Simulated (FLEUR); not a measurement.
# NdCd: which magnetic order is lowest

A self-consistent run ends on one state, which hangs on the start. Several orders of NdCd are started in FLEUR and their energies compared.

Main program and level: FLEUR MaX-R8.1; PBE with U = 6 eV on Nd f; all-electron FLAPW, Dirac cores, scalar-relativistic bands.

Report form: the programs' logs are mostly left out.

### Step 1. Starting point

Symmetry: Pm-3m, No. 221, cubic system. The conventional cell has a = 3.845 Å, b = 3.845 Å, c = 3.845 Å, α = 90.00°, β = 90.00°, γ = 90.00°. Nearest to Nd lie 8 Cd at 3.33 Å. Cd has 8 Nd at 3.33 Å nearest. Farther neighbours are not listed.

Structure file:

```xyz
2
Lattice="3.8446 0.0000 0.0000 0.0000 3.8446 0.0000 0.0000 0.0000 3.8446" Properties=species:S:1:pos:R:3 pbc="T T T"
Nd    1.9223    1.9223    1.9223
Cd    0.0000    0.0000    0.0000
```

The cell comes from a database of computed structures and need not be the stable phase.

### Step 2. Order 1, typed as ferro +

The parallel start comes first: it shows whether parallel moments hold. The U counters the self-interaction that shrinks the moments of a localised shell.

The file n_mmp_mat seeds the f occupations with whole cubic orbitals by Hund's first rule, so that the U acts from the first pass. inpgen writes inp.xml from crystal.txt; cutoffs, mixing, functional, smearing and local orbitals are then set in the file. The k list default-1 (kpts.xml, not shown) is a Γ-centred 6×6×6 mesh; where the ranks do not divide the number of points, some are split in two of half the weight.

The input, inp.xml:

```
<?xml version="1.0" encoding="UTF-8" standalone="no"?>
<fleurInput fleurInputVersion="0.39">
   <comment>
      NdCd
   </comment>
   <calculationSetup>
      <cutoffs Kmax="3.6" Gmax="10.8" GmaxXC="10.8" numbands="0"/>
      <scfLoop itmax="130" minDistance="0.0001" maxIterBroyd="15" imix="Anderson" alpha="0.05" precondParam="0.0" spinf="2.0" sdNocoIR="T"/>
      <coreElectrons ctail="T" frcor="F" kcrel="0" coretail_lmax="0"/>
      <xcFunctional name="pbe" relativisticCorrections="F"/>
      <magnetism jspins="2"/>
      <soc l_soc="F" theta="0.0" phi="0.0" spav="F"/>
      <expertModes spex="0" secvar="F"/>
      <geometryOptimization l_f="F" forcealpha="1.0" forcemix="BFGS" epsdisp="0.00001" epsforce="0.00001"/>
      <ldaU l_linMix="F" mixParam="0.05" spinf="1.0"/>
   </calculationSetup>
   <cell>
      <bzIntegration valenceElectrons="32.0" mode="hist" fermiSmearingEnergy="0.00293995">
         <kPointListSelection listName="default-1"/>
         <xi:include xmlns:xi="http://www.w3.org/2001/XInclude" href="kpts.xml"> </xi:include>
      </bzIntegration>
      <xi:include xmlns:xi="http://www.w3.org/2001/XInclude" href="sym.xml"> </xi:include>
      <bulkLattice scale="1.0">
         <bravaisMatrix>
            <row-1>    7.2652551748913110     0.0000000000000000     0.0000000000000000</row-1>
            <row-2>    0.0000000000000000     7.2652551748913110     0.0000000000000000</row-2>
            <row-3>    0.0000000000000000     0.0000000000000000     7.2652551748913110</row-3>
         </bravaisMatrix>
      </bulkLattice>
   </cell>
   <atomSpecies>
      <species name="Neodymium 3.001" element="Nd" atomicNumber="60">
         <mtSphere radius="2.8" gridPoints="925" logIncrement="0.014"/>
         <atomicCutoffs lmax="10" lnonsphr="8"/>
         <electronConfig flipSpins="F">
            <coreConfig>(1s1/2) (2s1/2) (2p1/2) (2p3/2) (3s1/2) (3p1/2) (3p3/2) (4s1/2) (3d3/2) (3d5/2) (4p1/2) (4p3/2) (4d3/2) (4d5/2)</coreConfig>
            <valenceConfig>(5s1/2) (5p1/2) (5p3/2) (6s1/2) (4f5/2) (4f7/2)</valenceConfig>
            <stateOccupation state="(4f5/2)" spinUp="1.2147857142857" spinDown="0.4995"/>
            <stateOccupation state="(4f7/2)" spinUp="2.2857142857143" spinDown="0.0"/>
         </electronConfig>
         <energyParameters s="6" p="6" d="5" f="4"/>
         <ldaU l="3" U="6.0" J="0.0" l_amf="F"/>
         <lo type="SCLO" l="0" n="5" eDeriv="0"/>
         <lo type="SCLO" l="1" n="5" eDeriv="0"/>
      </species>
      <species name="Cadmium (Cd)" element="Cd" atomicNumber="48">
         <mtSphere radius="2.8" gridPoints="925" logIncrement="0.014"/>
         <atomicCutoffs lmax="10" lnonsphr="8"/>
         <electronConfig flipSpins="F">
            <coreConfig>(1s1/2) (2s1/2) (2p1/2) (2p3/2) (3s1/2) (3p1/2) (3p3/2) (4s1/2) (3d3/2) (3d5/2)</coreConfig>
            <valenceConfig>(4p1/2) (4p3/2) (5s1/2) (4d3/2) (4d5/2)</valenceConfig>
         </electronConfig>
         <energyParameters s="5" p="5" d="4" f="4"/>
         <lo type="SCLO" l="1" n="4" eDeriv="0"/>
      </species>
   </atomSpecies>
   <atomGroups>
      <atomGroup species="Neodymium 3.001">
         <relPos label="                   1">1.000/2.000 1.000/2.000 1.000/2.000</relPos>
         <force calculate="T" relaxXYZ="TTT"/>
      </atomGroup>
      <atomGroup species="Cadmium (Cd)">
         <relPos label="                   2">.0000000000 .0000000000 .0000000000</relPos>
         <force calculate="T" relaxXYZ="TTT"/>
      </atomGroup>
   </atomGroups>
   <output dos="F" band="F" slice="F">
      <bandDOS minEnergy="-.5*Htr" maxEnergy="0.5*Htr" sigma="0.015" storeEVData="T"/>
      <plotting iplot="0" polar="F">
         <plot TwoD="T" vec1="  1.0  0.0  0.0" vec2="  0.0  1.0  0.0" vec3="  0.0  0.0  1.0" zero="  0.0  0.0  0.0" file="plot"/>
      </plotting>
      <moessbauerParams electricFieldGradient="F" isomerShift="F" coreHyperfine="F" valenceHyperfine="F"/>
   </output>
</fleurInput>
```

The input, crystal.txt:

```
NdCd
&input film=F cartesian=F /
3.84460747000  0.00000000000  0.00000000000
0.00000000000  3.84460747000  0.00000000000
0.00000000000  0.00000000000  3.84460747000
1.8897261246
1.0 1.0 1.0

2
60 0.50000000000  0.50000000000  0.50000000000 : 3.001
48 0.00000000000  0.00000000000  0.00000000000

&kpt div1=6 div2=6 div3=6 gamma=T /
```

Command:

```
OMP_NUM_THREADS=1 inpgen -f crystal.txt > inpgen.log  # inp.xml is then edited as shown
OMP_NUM_THREADS=1 mpirun -n 4 fleur_MPI > fleur.log
```

It took 14 s on 4 MPI ranks of Intel Xeon 6975P-C (Granite Rapids), shared host; peak memory 0.28 GiB.

Read from the output:

```yaml
free_energy: -414322.8544 eV
program_s_band_gap_on_this_mesh_in_a_metal_only_a_level_spacing: 0.01493 eV
magnetization: 3.630 μB
final_state: ferromagnetic
largest_moment: 3.288 μB
```

After 25 cycles the largest moment stands at 3.29 μB.

### Step 3. Start 2: antiferro q=(1/2,1/2,1/2) +-

An opposed order shows whether neighbours prefer unlike signs.

The cell is doubled to 4 atoms to hold this order. The mesh is halved along the doubled vector, so that both cells sample the same points. The k list default-1 (kpts.xml, not shown) is a Γ-centred 3×6×6 mesh.

inp.xml: that of step 2 with these lines changed.

```diff
@@ -17,3 +17,3 @@
    <cell>
-      <bzIntegration valenceElectrons="32.0" mode="hist" fermiSmearingEnergy="0.00293995">
+      <bzIntegration valenceElectrons="64.0" mode="hist" fermiSmearingEnergy="0.00293995">
          <kPointListSelection listName="default-1"/>
@@ -24,5 +24,5 @@
          <bravaisMatrix>
-            <row-1>    7.2652551748913110     0.0000000000000000     0.0000000000000000</row-1>
-            <row-2>    0.0000000000000000     7.2652551748913110     0.0000000000000000</row-2>
-            <row-3>    0.0000000000000000     0.0000000000000000     7.2652551748913110</row-3>
+            <row-1>   14.5305103497826220     0.0000000000000000     0.0000000000000000</row-1>
+            <row-2>    7.2652551748913110     7.2652551748913110     0.0000000000000000</row-2>
+            <row-3>    7.2652551748913110     0.0000000000000000     7.2652551748913110</row-3>
          </bravaisMatrix>
@@ -39,2 +39,16 @@
             <stateOccupation state="(4f7/2)" spinUp="2.2857142857143" spinDown="0.0"/>
+         </electronConfig>
+         <energyParameters s="6" p="6" d="5" f="4"/>
+         <ldaU l="3" U="6.0" J="0.0" l_amf="F"/>
+         <lo type="SCLO" l="0" n="5" eDeriv="0"/>
+         <lo type="SCLO" l="1" n="5" eDeriv="0"/>
+      </species>
+      <species name="Neodymium -3.001" element="Nd" atomicNumber="60">
+         <mtSphere radius="2.8" gridPoints="925" logIncrement="0.014"/>
+         <atomicCutoffs lmax="10" lnonsphr="8"/>
+         <electronConfig flipSpins="F">
+            <coreConfig>(1s1/2) (2s1/2) (2p1/2) (2p3/2) (3s1/2) (3p1/2) (3p3/2) (4s1/2) (3d3/2) (3d5/2) (4p1/2) (4p3/2) (4d3/2) (4d5/2)</coreConfig>
+            <valenceConfig>(5s1/2) (5p1/2) (5p3/2) (6s1/2) (4f5/2) (4f7/2)</valenceConfig>
+            <stateOccupation state="(4f5/2)" spinUp="0.4995" spinDown="1.2147857142857"/>
+            <stateOccupation state="(4f7/2)" spinUp="0.0" spinDown="2.2857142857143"/>
          </electronConfig>
@@ -61,4 +75,9 @@
       </atomGroup>
+      <atomGroup species="Neodymium -3.001">
+         <relPos label="                   2">.0000000000 1.000/2.000 1.000/2.000</relPos>
+         <force calculate="T" relaxXYZ="TTT"/>
+      </atomGroup>
       <atomGroup species="Cadmium (Cd)">
-         <relPos label="                   2">.0000000000 .0000000000 .0000000000</relPos>
+         <relPos label="                   3">-1.000/4.000 .0000000000 .0000000000</relPos>
+         <relPos label="                   4">1.000/4.000 .0000000000 .0000000000</relPos>
          <force calculate="T" relaxXYZ="TTT"/>
```

The input, crystal.txt:

```
NdCd
&input film=F cartesian=F /
7.68921494000  0.00000000000  0.00000000000
3.84460747000  3.84460747000  0.00000000000
3.84460747000  0.00000000000  3.84460747000
1.8897261246
1.0 1.0 1.0

4
60 0.75000000000  0.50000000000  0.50000000000 : 3.001
60 0.25000000000  0.50000000000  0.50000000000 : -3.001
48 0.00000000000  0.00000000000  0.00000000000
48 0.50000000000  0.00000000000  0.00000000000

&kpt div1=3 div2=6 div3=6 gamma=T /
```

The job ended after 1.8 min (4 MPI ranks; peak memory 0.4 GiB).

Spin moment in the muffin-tin sphere by atom:

```tsv
atom	spin moment in the muffin-tin sphere (μB)
Nd1	3.10
Nd2	-3.10
Cd3	0.00
Cd4	0.00
```

This step gave:

| Item | Value |
| --- | --- |
| free energy | -828645.6304 eV |
| program's band gap on this mesh (in a metal only a level spacing) | 1.26e-4 eV |
| magnetization | 0 μB |
| final state | antiferromagnetic |

It lies 39.2 meV a seeded atom over the first start, and its largest moment is 3.10 μB against 3.29 μB.

### Step 4. Order 3, typed as antiferro q=(0,1/2,1/2) +-

Another pattern of signs weighs the neighbour shells otherwise.

The cell is doubled to 4 atoms to hold this order. The mesh is halved along the doubled vector, so that both cells sample the same points. The k list default-1 (kpts.xml, not shown) is a Γ-centred 6×3×6 mesh.

inp.xml: that of step 3 with these lines changed.

```diff
@@ -24,5 +24,5 @@
          <bravaisMatrix>
-            <row-1>   14.5305103497826220     0.0000000000000000     0.0000000000000000</row-1>
-            <row-2>    7.2652551748913110     7.2652551748913110     0.0000000000000000</row-2>
-            <row-3>    7.2652551748913110     0.0000000000000000     7.2652551748913110</row-3>
+            <row-1>    7.2652551748913110     0.0000000000000000     0.0000000000000000</row-1>
+            <row-2>    0.0000000000000000    14.5305103497826220     0.0000000000000000</row-2>
+            <row-3>    0.0000000000000000     7.2652551748913110     7.2652551748913110</row-3>
          </bravaisMatrix>
@@ -72,3 +72,3 @@
       <atomGroup species="Neodymium 3.001">
-         <relPos label="                   1">1.000/2.000 1.000/2.000 1.000/2.000</relPos>
+         <relPos label="                   1">1.000/2.000 .0000000000 1.000/2.000</relPos>
          <force calculate="T" relaxXYZ="TTT"/>
@@ -76,3 +76,3 @@
       <atomGroup species="Neodymium -3.001">
-         <relPos label="                   2">.0000000000 1.000/2.000 1.000/2.000</relPos>
+         <relPos label="                   2">1.000/2.000 1.000/2.000 1.000/2.000</relPos>
          <force calculate="T" relaxXYZ="TTT"/>
@@ -80,4 +80,4 @@
       <atomGroup species="Cadmium (Cd)">
-         <relPos label="                   3">-1.000/4.000 .0000000000 .0000000000</relPos>
-         <relPos label="                   4">1.000/4.000 .0000000000 .0000000000</relPos>
+         <relPos label="                   3">.0000000000 .0000000000 .0000000000</relPos>
+         <relPos label="                   4">.0000000000 1.000/2.000 .0000000000</relPos>
          <force calculate="T" relaxXYZ="TTT"/>
```

The input, crystal.txt:

```
NdCd
&input film=F cartesian=F /
3.84460747000  0.00000000000  0.00000000000
0.00000000000  7.68921494000  0.00000000000
0.00000000000  3.84460747000  3.84460747000
1.8897261246
1.0 1.0 1.0

4
60 0.50000000000  0.00000000000  0.50000000000 : 3.001
60 0.50000000000  0.50000000000  0.50000000000 : -3.001
48 0.00000000000  0.00000000000  0.00000000000
48 0.00000000000  0.50000000000  0.00000000000

&kpt div1=6 div2=3 div3=6 gamma=T /
```

Wall time 3.1 min (4 MPI ranks); peak memory 0.46 GiB; 13 min of CPU time.

Spin moment in the muffin-tin sphere by atom:

```tsv
atom	spin moment in the muffin-tin sphere (μB)
Nd1	3.17
Nd2	-3.17
Cd3	0.00
Cd4	0.00
```

This step gave:

| Item | Value |
| --- | --- |
| free energy | -828645.6471 eV |
| program's band gap on this mesh (in a metal only a level spacing) | 2.73e-4 eV |
| magnetization | 0 μB |
| final state | antiferromagnetic |

It lies 30.9 meV a seeded atom over the first start, and its largest moment is 3.17 μB against 3.29 μB.

### Step 5. Energies of the orders

Free energies are divided by the number of seeded atoms, so that cells of unlike size compare. Wavevectors q in the names are fractions of the primitive cell's reciprocal vectors.

Orders:

```tsv
start	final state	typed order kept	energy over the lowest (meV a seeded atom)	largest sphere moment (μB)	net moment (μB a primitive cell)	mesh matched	CPU time (s)
ferro +	ferromagnetic	yes	0	3.288	3.63	yes	56.14
antiferro q=(1/2,1/2,1/2) +-	antiferromagnetic	yes	39.22	3.104	9.96e-4	yes	421.4
antiferro q=(0,1/2,1/2) +-	antiferromagnetic	yes	30.86	3.168	2.75e-4	yes	751.1
```

### Step 6. Spin–orbit coupling, moments along [001]

Spin–orbit coupling ties the spins to the lattice and lets orbital moments form.

A new self-consistent run of the start ferro +, with the moments along z. Here n_mmp_mat seeds f states of whole m by Hund's three rules. The k list default-1 (kpts.xml, not shown) is a Γ-centred 6×6×6 mesh.

inp.xml: that of step 2 with these lines changed.

```diff
@@ -6,3 +6,3 @@
    <calculationSetup>
-      <cutoffs Kmax="3.6" Gmax="10.8" GmaxXC="10.8" numbands="0"/>
+      <cutoffs Kmax="3.6" Gmax="10.8" GmaxXC="10.8" numbands="72"/>
       <scfLoop itmax="130" minDistance="0.0001" maxIterBroyd="15" imix="Anderson" alpha="0.05" precondParam="0.0" spinf="2.0" sdNocoIR="T"/>
@@ -11,3 +11,3 @@
       <magnetism jspins="2"/>
-      <soc l_soc="F" theta="0.0" phi="0.0" spav="F"/>
+      <soc l_soc="T" theta="0.0" phi="0.0" spav="F"/>
       <expertModes spex="0" secvar="F"/>
```

crystal.txt: that of step 2 with these lines changed.

```diff
@@ -12,2 +12,3 @@
 
+&soc 0.0000000 0.0000000 /
 &kpt div1=6 div2=6 div3=6 gamma=T /
```

Run time: 3.9 min. Hardware: 4 MPI ranks; peak memory 0.38 GiB.

The run stopped without converging, so none of its numbers is a property of the system.

After 130 cycles the density distance stands at 0.025 me/bohr³, above the threshold of 0.0001.

### Step 7. What came out

| Item | Value |
| --- | --- |
| lowest state found | ferromagnetic (typed ferro +) |
| largest site spin moment | 3.29 μB |
| next finished state | antiferromagnetic, 30.9 meV a seeded atom higher |

**Reading.** The lowest state found is ferromagnetic, reached from the start ferro +, with moments up to 3.29 μB. The next finished state costs 31 meV a seeded atom. The self-consistent run with spin–orbit coupling gave no result. Only 3 starts were tried; other patterns of signs, canted and longer-period orders were not. Open f shells have many stationary orbital fillings, so the state need not be the lowest, and spin-only moments miss the orbital part.

[Logs and program files are shortened in this print: banners, set-up blocks, solver, clock and traceback lines can be left out without a mark of their own.]

[Logs are printed without paths, hosts, clocks, repeated set-up lines and the standing remarks that a program may print on its own settings, such as how far it seeks lower states.]

[Hosts, paths, dates, database ids (printed as entryN), source tags and the programs' standing remarks are cut or masked in the printed files.]

[Where a cell is said to come from a database of computed structures, the database is the Materials Project.]
